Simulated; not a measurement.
# Screening in Ta3N5 (Cmcm)

Wanted: ε∞ of Ta3N5 (Cmcm) from perturbation theory, a sum over states and the RPA step of G0W0, with cost.

Main program and level: unnamed code; linear response on r2SCAN, plane waves, PAW.

Most raw output is cut from this account.

**1. The starting structure**

Symmetry: Cmcm, No. 63, orthorhombic system. Conventional cell: a = 3.886 Å, b = 10.212 Å, c = 10.262 Å, α = 90.00°, β = 90.00°, γ = 90.00°. Nearest to Ta lie 6 N at 2.04 to 2.14 Å. Ta has 6 N at 1.96 to 2.24 Å nearest. N has 4 Ta at 2.06 to 2.22 Å nearest. Nearest to N lie 3 Ta at 1.96 to 2.04 Å. Nearest to N lie 4 Ta at 2.03 to 2.24 Å. Farther neighbours and most contacts between anions are not listed.

Coordinates:

```xyz
16
Lattice="1.9431 -5.1059 0.0000 1.9431 5.1059 0.0000 0.0000 0.0000 10.2624" Properties=species:S:1:pos:R:3 pbc="T T T"
Ta    1.9431   -3.0932    2.5656
Ta    1.9431    3.0932    7.6968
Ta    1.9431   -3.7319    5.7373
Ta    1.9431    3.7319    0.6061
Ta    1.9431    3.7319    4.5251
Ta    1.9431   -3.7319    9.6563
N     1.9431    2.6879    2.5656
N     1.9431   -2.6879    7.6968
N     1.9431   -4.6258    1.2263
N     1.9431    4.6258    6.3575
N     1.9431    4.6258    9.0361
N     1.9431   -4.6258    3.9049
N     1.9431   -1.9543    0.7572
N     1.9431    1.9543    5.8884
N     1.9431    1.9543    9.5052
N     1.9431   -1.9543    4.3740
```

The cell and positions come from the Crystallography Open Database and are kept as given unless a step says otherwise. Spin-orbit coupling is left out unless a step names it. The default PAW set here is soft_2. Its files were made with PBE.

**2. Response to a homogeneous field**

The response to a uniform field gives ε∞, a yardstick for the screening that GW builds on its mesh.

This step: dielectric response by perturbation theory, r2SCAN, plane waves, PAW.

File input.yaml:

```yaml
crystal:
  lattice:
    - [1.9431, -5.1059, 0.0]
    - [1.9431, 5.1059, 0.0]
    - [0.0, 0.0, 10.2624]
  atoms:
    - { symbol: Ta, position: [0.8029, 0.1971, 0.25] }
    - { symbol: Ta, position: [0.1971, 0.8029, 0.75] }
    - { symbol: Ta, position: [0.86545, 0.13455, 0.55906] }
    - { symbol: Ta, position: [0.13455, 0.86545, 0.05906] }
    - { symbol: Ta, position: [0.13455, 0.86545, 0.44094] }
    - { symbol: Ta, position: [0.86545, 0.13455, 0.94094] }
    - { symbol: "N", position: [0.23678, 0.76322, 0.25] }
    - { symbol: "N", position: [0.76322, 0.23678, 0.75] }
    - { symbol: "N", position: [0.95299, 0.04701, 0.11949] }
    - { symbol: "N", position: [0.04701, 0.95299, 0.61949] }
    - { symbol: "N", position: [0.04701, 0.95299, 0.88051] }
    - { symbol: "N", position: [0.95299, 0.04701, 0.38051] }
    - { symbol: "N", position: [0.69138, 0.30862, 0.07378] }
    - { symbol: "N", position: [0.30862, 0.69138, 0.57378] }
    - { symbol: "N", position: [0.30862, 0.69138, 0.92622] }
    - { symbol: "N", position: [0.69138, 0.30862, 0.42622] }
kpoints:
  mp_grid: { grid: [6, 6, 2] }
hamiltonian:
  xc: r2scan
scf:
  occupations: { method: fixed }
dielectric: {}
```

The run is started by

```console
$ dft run input.yaml --threads 3 --pin off --max-ram 92160MiB --backend cuda --events-out ev --progress --plain --runs-dir out --devices 1 --max-vram 13GiB
```

Wall time 3.5 min (1 × NVIDIA H100 80GB HBM3 (shared by 6 runs) with 3 threads of AMD EPYC 7R13 (Zen 3), shared host); peak memory 11 GiB.

This step gave:

```
stated error of ε∞ : 0.047
```

One over ε∞ averages 0.11, well under the quarter of exact exchange in PBE0, which by this rule of thumb may open the gap too far.

High-frequency dielectric tensor:

```
9.63 0.00 0.00
0.00 9.62 0.00
0.00 0.00 9.25
```

Born effective charge (e), principal values of the symmetric part by kind of site:

```tsv
atom	atoms with these values	low	middle	high	mean
Ta1	2	6.57	7.02	8.76	7.45
Ta3	4	5.62	7.16	7.87	6.88
N7	2	-6.25	-4.16	-2.63	-4.35
N9	4	-6.85	-4.25	-1.09	-4.06
N13	4	-6.45	-3.59	-3.08	-4.37
```

In full for Ta3:

```
7.16 0.00 0.00
0.00 7.66 0.74
0.00 0.57 5.83
```

**3. Independent-particle spectrum**

The independent-particle spectrum shows where the oscillator strength lies, before excitons and local fields.

This step: independent-particle optics on r2SCAN, plane waves, PAW.

Edit input.yaml of step 2 so:

```diff
@@ -28,2 +28,4 @@
   occupations: { method: fixed }
-dielectric: {}
+  n_extra_bands: 139
+output:
+  optics: { e_range: [0, 25], de: 0.1, sigma: 0.2 }
```

Elapsed: 94 s, on 1 × NVIDIA H100 80GB HBM3 (shared by 6 runs) with 3 threads; peak memory 4.9 GiB.

Numbers from this step:

```yaml
eps_infinity_without_local_fields_xx_yy_zz: 9.621, 9.757, 9.351
electrons_in_the_f_sum_xx_yy_zz: 115.0, 114.7, 114.2
bands_in_the_explicit_sum_the_static_value_is_completed_to_all_bands: 203
```

The sum gives ε∞ = 9.62, 9.76 and 9.35 without local fields.

The ε₂ has structure finer than the step of the table below, so its rows give means over 1 eV, whole bins alone (the curve runs from 0 to 25 eV). Peaks (eV: height): xx 4.3: 11.0, 9.1: 7.49; yy 4.2: 13.4, 8.5: 7.65; zz 4.9: 12.5, 9.5: 8.23.

Independent particles, no local fields, Gaussian width 0.2 eV. The ε₂ by photon energy; means over each step:

```tsv
photon energy (eV)	xx	yy	zz
1	0.00376	0	0
2	3.05	0.129	0.818
3	6.18	9.15	6.06
4	9.27	12.8	10.6
5	9.72	8.49	11.2
6	7.22	5.54	6.76
7	4.94	4.81	4.42
8	5.20	7.14	6.27
9	7.03	6.78	7.06
10	5.15	5.86	6.75
11	3.96	4.22	3.85
12	3.10	3.59	2.99
13	2.07	2.26	1.70
14	1.52	1.74	1.27
15	1.18	1.18	1.25
16	1.12	0.904	1.06
17	0.963	1.09	1.32
18	1.11	1.34	1.49
19	1.66	1.28	1.14
20	1.41	1.16	0.987
21	1.26	1.07	1.20
22	1.01	0.984	1.07
23	0.865	0.745	0.850
24	0.740	0.618	0.742
```

The loss function has structure finer than the step of the table below, so its rows give means over 1 eV, whole bins alone (the curve runs from 0 to 25 eV). Peaks (eV: height): xx 16.4: 0.994, 24.0: 1.28; yy 16.0: 1.18, 23.4: 1.49; zz 16.0: 0.994, 19.7: 0.984, 24.5: 1.32.

Independent particles, no local fields, Gaussian width 0.2 eV. Loss function against photon energy; means over each step:

```tsv
photon energy (eV)	xx	yy	zz
1	2.8e-5	0	0
2	0.0183	5.1e-4	0.00437
3	0.0376	0.0275	0.0271
4	0.0580	0.0619	0.0555
5	0.0884	0.119	0.0812
6	0.139	0.167	0.152
7	0.185	0.138	0.175
8	0.152	0.120	0.132
9	0.134	0.146	0.134
10	0.186	0.165	0.137
11	0.236	0.218	0.209
12	0.272	0.227	0.238
13	0.372	0.326	0.359
14	0.558	0.413	0.632
15	0.801	0.629	0.780
16	0.896	1.05	0.915
17	0.908	0.880	0.688
18	0.645	0.685	0.664
19	0.524	0.781	0.876
20	0.696	0.848	0.944
21	0.794	0.913	0.743
22	0.983	1.01	0.940
23	1.11	1.33	1.16
24	1.19	1.31	1.25
```

Independent particles, no local fields, Gaussian width 0.2 eV. ε₁ against photon energy:

```tsv
photon energy (eV)	xx	yy	zz
0	9.59	9.73	9.32
1	10.2	10.2	9.76
2	12.8	12.4	12.3
3	10.9	15.6	13.1
4	9.68	7.19	8.01
5	3.96	0.659	2.88
6	0.771	1.47	0.175
7	1.51	3.80	2.67
8	3.04	2.84	2.77
9	1.37	0.799	1.67
10	-1.33	-1.36	-1.59
11	-0.982	-1.45	-1.65
12	-1.30	-1.99	-1.92
13	-1.20	-1.24	-1.43
14	-0.580	-1.15	-0.629
15	-0.382	-0.772	-0.166
16	-0.00324	-0.0583	0.0893
17	0.360	0.172	0.473
18	0.694	0.477	0.160
19	0.590	0.0275	0.0400
20	0.175	0.146	0.268
21	0.0930	0.184	0.514
22	0.103	0.113	0.0239
23	0.181	0.0572	0.0922
24	0.239	0.279	0.224
25	0.332	0.363	0.248
```

**4. RPA screening from the G0W0 run**

G0W0 replaces the xc potential by the self-energy, built once from these orbitals. Only a window of levels is corrected, while the sums run over the empty bands that the input names.

This step: G0W0 on r2SCAN, plane waves, PAW.

Edit input.yaml of step 3 so:

```diff
@@ -23,3 +23,3 @@
 kpoints:
-  mp_grid: { grid: [6, 6, 2] }
+  mp_grid: { grid: [4, 4, 2] }
 hamiltonian:
@@ -28,4 +28,7 @@
   occupations: { method: fixed }
-  n_extra_bands: 139
-output:
-  optics: { e_range: [0, 25], de: 0.1, sigma: 0.2 }
+gw:
+  n_empty_bands: 1024
+  ecut_chi: 170.0
+  qp_bands: [v4, c4]
+  qp_kpoints: band_edges
+  screening: { model: contour_deformation }
```

Elapsed: 4.3 min, on 1 × NVIDIA H100 80GB HBM3 (shared by 6 runs) with 3 threads; peak memory 5.1 GiB; 7.3 min of CPU time.

Numbers from this step:

* bands summed: 1088
* RPA ε∞ on this mesh (eigenvalues): 8.950, 9.032, 10.41
* plane waves in the screening matrix: 1023
* G0W0 gap on the mesh: 1.949 eV
* k of the valence top: 0, 0, 0
* k of the conduction bottom: -0.5, -0.5, 0
* starting gap on the mesh: 1.593 eV
* least direct G0W0 gap on the computed points: 2.174 eV

The gap on the mesh goes from 1.59 eV to 1.95 eV, a correction of +0.36 eV. Between the two edge states, bare exchange in place of the xc potential would open the gap by 7.48 eV, and correlation takes back 7.12 eV.

Mean over the mesh in bins of 0.25 1/Å. The static inverse dielectric function, diagonal by length of q+G:

```tsv
length of q+G (Å⁻¹)	static inverse dielectric function, diagonal
0.31	0.137
0.53	0.179
0.79	0.245
1.29	0.388
1.53	0.456
1.76	0.521
2.01	0.585
2.52	0.690
2.76	0.729
3.00	0.763
3.25	0.794
3.75	0.842
4.01	0.861
4.26	0.879
4.51	0.895
5.00	0.921
5.25	0.933
5.50	0.943
5.75	0.952
6.25	0.967
6.50	0.973
6.65	0.976
```

**5. The values together**

Times are wall times on 1 × NVIDIA H100 80GB HBM3 (shared by 6 runs) with 3 threads of AMD EPYC 7R13 (Zen 3), shared host, good to a factor of about two.

```tsv
method	mesh	ε∞, low	middle	high	mean	time
perturbation theory (local fields and xc kernel)	6×6×2 (response on 1176 points)	9.25	9.62	9.63	9.50	3.5 min
sum over states (no local fields)	6×6×2	9.35	9.62	9.76	9.58	94 s
RPA with local fields, on the GW mesh	4×4×2	8.95	9.03	10.41	9.46	4.3 min
```

**6. Summary of results**

```json
{
 "perturbation theory (local fields and xc kernel)": "9.25, 9.62, 9.63",
 "sum over states (no local fields)": "9.35, 9.62, 9.76",
 "RPA with local fields, on the GW mesh": "8.95, 9.03, 10.41"
}
```

In words: Mean Born effective charge: Ta1 7.45, Ta3 6.88, N7 -4.35, N9 -4.06, N13 -4.37 e. Distinct peaks of the ε₂ (xx) stand at 4.3 and 9.1 eV; the one at 4.3 eV is strongest. Distinct peaks of the loss function (xx) stand at 16.4 and 24.0 eV; the one at 24 eV is strongest. The sum without local fields gives 9.58 in the mean against 9.50 by perturbation theory; local fields lower ε∞ and the xc kernel gives part of it back, though the sum also carries the error of its own mesh. The RPA values on the 4×4×2 mesh average 1.00 times those of perturbation theory (means 9.46 and 9.50, which can hide unlike anisotropies). Without the xc kernel RPA should lie a little lower; here the means agree. r2SCAN usually puts the gap too low, which tends to raise ε∞. Ions are clamped, so the lattice part of the static constant is not in these numbers.

[Paths, hosts, dates, memory and timing lines, banners, echoed tables and standing remarks are left out of the program output.]

[Logs are printed without paths, hosts, clocks, repeated set-up lines and the standing remarks that a program may print on its own settings, such as how far it seeks lower states.]

[Runs of the session that timed out or met a known fault of the program may be left out.]

[Cells called generated may have been cut or substituted from an entry of the Crystallography Open Database or the Materials Project.]

[Hosts, paths, dates, database ids (printed as entryN), source tags and the programs' standing remarks are cut or masked in the printed files.]
